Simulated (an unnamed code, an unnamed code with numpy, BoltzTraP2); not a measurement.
# NaLaS2: deformation potentials from strained cells, part 2 of 2

Aim: how do the band edges of NaLaS2 move and split under small strains? The cell was relaxed beforehand at this level; its volume lies 6.4 % under that of the starting entry.

unnamed code; DFT LDA, scalar-relativistic, plane waves, PAW.

So far. Step 5 (Strained cell: uniform, -0.5 %): The pressure is 0.75 GPa.

## 8. Strained cell: along z, +0.5 % (continued)

From the run's Fermi level; bands 1 to 16 are filled. Levels at the listed points:

| k1 | k2 | k3 | band 14 (eV) | band 15 (eV) | band 16 (eV) | band 17 (eV) | band 18 (eV) | band 19 (eV) |
| --- | --- | --- | --- | --- | --- | --- | --- | --- |
| 0 | 0.5 | 0.5 | -2.069 | -1.65 | -1.587 | 1.175 | 2.471 | 2.584 |
| 0.5 | 0 | 0.5 | -2.069 | -1.65 | -1.587 | 1.175 | 2.471 | 2.584 |
| 0.5 | 0.5 | 0 | -2.069 | -1.65 | -1.587 | 1.175 | 2.471 | 2.584 |
| 6.00e-4 | -0.0798 | 0.0803 | -1.802 | -1.439 | -1.168 | 2.115 | 2.511 | 2.723 |
| 6.00e-4 | 0.0803 | -0.0798 | -1.802 | -1.439 | -1.168 | 2.115 | 2.511 | 2.723 |
| -0.0798 | 6.00e-4 | 0.0803 | -1.802 | -1.439 | -1.168 | 2.115 | 2.511 | 2.723 |
| 0.0803 | 6.00e-4 | -0.0798 | -1.802 | -1.439 | -1.168 | 2.115 | 2.511 | 2.723 |
| -0.0798 | 0.0803 | 6.00e-4 | -1.802 | -1.439 | -1.168 | 2.115 | 2.511 | 2.723 |
| 0.0803 | -0.0798 | 6.00e-4 | -1.802 | -1.439 | -1.168 | 2.115 | 2.511 | 2.723 |

## 9. Strained cell: along z, -0.5 %

The cell differs from the one that the last finished run ended in (a 6.851 → 6.792 Å, b 6.851 → 6.792 Å, c 6.851 → 6.792 Å, α 35.3 → 35.6°, β 35.3 → 35.6°, γ 35.3 → 35.6°).

Input file input.yaml:

```yaml
crystal:
  lattice:
    - [2.076206865, 1.1986985924, 6.3543401402]
    - [-2.076206865, 1.1986985924, 6.3543401402]
    - [0.0, -2.3973971848, 6.3543401402]
  atoms:
    - { symbol: Na, position: [0.5, 0.5, 0.5] }
    - { symbol: La, position: [1.0, 0.0, 0.0] }
    - { symbol: S, position: [0.7464503156, 0.7464503156, 0.7464503156] }
    - { symbol: S, position: [0.2535496844, 0.2535496844, 0.2535496844] }
kpoints:
  mp_grid: { grid: [6, 6, 6] }
hamiltonian:
  xc: lda
scf:
  occupations: { method: gaussian, width: 0.01 }
  n_extra_bands: 7
output:
  forces: true
  stress: true
  eigenvalues: true
  eigenstates:
    kpoints:
      - [0.0, 0.5, 0.5]
      - [0.5, 0.0, 0.5]
      - [0.5, 0.5, 0.0]
      - [0.000639745, -0.079826654, 0.080284216]
      - [0.000639745, 0.080284216, -0.079826654]
      - [-0.079826654, 0.000639745, 0.080284216]
      - [0.080284216, 0.000639745, -0.079826654]
      - [-0.079826654, 0.080284216, 0.000639745]
      - [0.080284216, -0.079826654, 0.000639745]
  write_potential: true
  volumetric_format: npy
relax:
  adjacent_minimum: "off"
  f_tol: 0.002
  max_steps: 30
```

The run is started by

```sh
$ dft run input.yaml --threads 2 --pin off --max-ram 5120MiB --backend cpu --events-out ev --progress --plain --runs-dir out
```

It took 6.5 s on 2 threads of Arm Neoverse V2, shared host; peak memory 0.39 GiB.

From the run's Fermi level; bands 1 to 16 are filled. Levels at the listed points:

| k1 | k2 | k3 | band 14 (eV) | band 15 (eV) | band 16 (eV) | band 17 (eV) | band 18 (eV) | band 19 (eV) |
| --- | --- | --- | --- | --- | --- | --- | --- | --- |
| 0 | 0.5 | 0.5 | -2.045 | -1.672 | -1.573 | 1.162 | 2.48 | 2.594 |
| 0.5 | 0 | 0.5 | -2.045 | -1.672 | -1.573 | 1.162 | 2.48 | 2.594 |
| 0.5 | 0.5 | 0 | -2.045 | -1.672 | -1.573 | 1.162 | 2.48 | 2.594 |
| 6.00e-4 | -0.0798 | 0.0803 | -1.81 | -1.446 | -1.154 | 2.115 | 2.508 | 2.732 |
| 6.00e-4 | 0.0803 | -0.0798 | -1.81 | -1.446 | -1.154 | 2.115 | 2.508 | 2.732 |
| -0.0798 | 6.00e-4 | 0.0803 | -1.81 | -1.446 | -1.154 | 2.115 | 2.508 | 2.732 |
| 0.0803 | 6.00e-4 | -0.0798 | -1.81 | -1.446 | -1.154 | 2.115 | 2.508 | 2.732 |
| -0.0798 | 0.0803 | 6.00e-4 | -1.81 | -1.446 | -1.154 | 2.115 | 2.508 | 2.732 |
| 0.0803 | -0.0798 | 6.00e-4 | -1.81 | -1.446 | -1.154 | 2.115 | 2.508 | 2.732 |

## 10. Deformation potentials

Levels of different cells share no zero. Differences between bands need none; single edges are taken against a deep semicore band.

This step: DFT LDA, scalar-relativistic, plane waves, PAW (unnamed code with numpy post-processing).

Numbers from this step:

| Item | Value |
| --- | --- |
| modulus for uniform scaling (Voigt) | 47.8 GPa |
| conduction volume potential | 5.93 eV, from the deepest semicore band |
| valence volume potential | 3.103 eV, from the deepest semicore band |
| longitudinal constants | 101.3, 101.3, 52.5 GPa, along x, y and z of the run's Cartesian frame, ions relaxed |
| effective acoustic potentials | 5.71, 3.01 eV, electrons and holes, as the scattering model takes them: the volume part, with a shear part where a uniaxial potential or b and d were obtained; below cubic symmetry the r.m.s. over the strain directions that were run, each counted once |
| bulk modulus | 42.8 GPa |
| volume deformation potential of the gap | 2.826 eV, dE_gap/dlnV |
| pressure coefficient of the gap | -64.8 meV/GPa |

Central differences at +-0.005; hydro per unit volume strain; mean over a degenerate set; potential at the nuclei: smooth potential under a Gaussian of 0.2 Å, mean over atoms; neither reference gives absolute potentials. Deformation, by row:

| strain | band | point | kx (Å⁻¹) | ky (Å⁻¹) | kz (Å⁻¹) | dE/d(strain), from the electrostatic potential at the nuclei (eV) | the same from the deepest semicore band (eV) | lowest branch less the mean (eV) | highest branch less the mean (eV) |
| --- | --- | --- | --- | --- | --- | --- | --- | --- | --- |
| hydro | conduction | F | 0.757 | 0.437 | -0.328 | - | 5.93 | - | - |
| hydro | valence | Γ-S_0 0.23 | 0.122 | -0.209 | 0 | - | 3.103 | - | - |
| xx | conduction | F | 0.757 | 0.437 | -0.328 | - | 6.467 | - | - |
| xx | conduction | F | 0 | -0.874 | -0.328 | - | 8.091 | - | - |
| xx | valence | Γ-S_0 0.23 | 0.122 | -0.209 | 0 | - | 4.054 | - | - |
| xx | valence | Γ-S_0 0.23 | -0.121 | 0.21 | 0 | - | 4.057 | - | - |
| xx | valence | Γ-S_0 0.23 | -0.242 | -0.001 | 0 | - | 4.093 | - | - |
| zz | conduction | F | 0.757 | 0.437 | -0.328 | - | 3.945 | - | - |
| zz | valence | Γ-S_0 0.23 | 0.122 | -0.209 | 0 | - | 1.244 | - | - |

One per cent more volume, by uniform scaling, moves the gap of 2.33 eV by +28 meV.

## 11. Summary of results

| Item | Value |
| --- | --- |
| modulus for uniform scaling (Voigt) | 47.8 GPa |
| conduction volume potential | 5.93 eV, from the deepest semicore band |
| valence volume potential | 3.103 eV, from the deepest semicore band |
| longitudinal constants | 101.3, 101.3, 52.5 GPa, along x, y and z of the run's Cartesian frame, ions relaxed |
| effective acoustic potentials | 5.71, 3.01 eV, electrons and holes, as the scattering model takes them: the volume part, with a shear part where a uniaxial potential or b and d were obtained; below cubic symmetry the r.m.s. over the strain directions that were run, each counted once |
| bulk modulus | 42.8 GPa |
| volume deformation potential of the gap | 2.826 eV, dE_gap/dlnV |
| pressure coefficient of the gap | -64.8 meV/GPa |

In words: The gap changes by 2.83 eV per unit of uniform volume strain, and by -65 meV per GPa of hydrostatic pressure. Uniform shrinking of the cell narrows the gap. Differences between bands need no reference. Shifts of a single edge depend on the reference, and the one used here is not absolute. Spin–orbit coupling is left out, which can shift and split bands of the heavier elements. A valley off the symmetry points is so flat that its masses mean little at room temperature.

[Launcher and loader lines and one remark on files are left out of these logs.]

[Logs are printed without paths, hosts, clocks, repeated set-up lines and the standing remarks that a program may print on its own settings, such as how far it seeks lower states.]

[Hosts, paths, dates, database ids (printed as entryN), source tags and the programs' standing remarks are cut or masked in the printed files.]
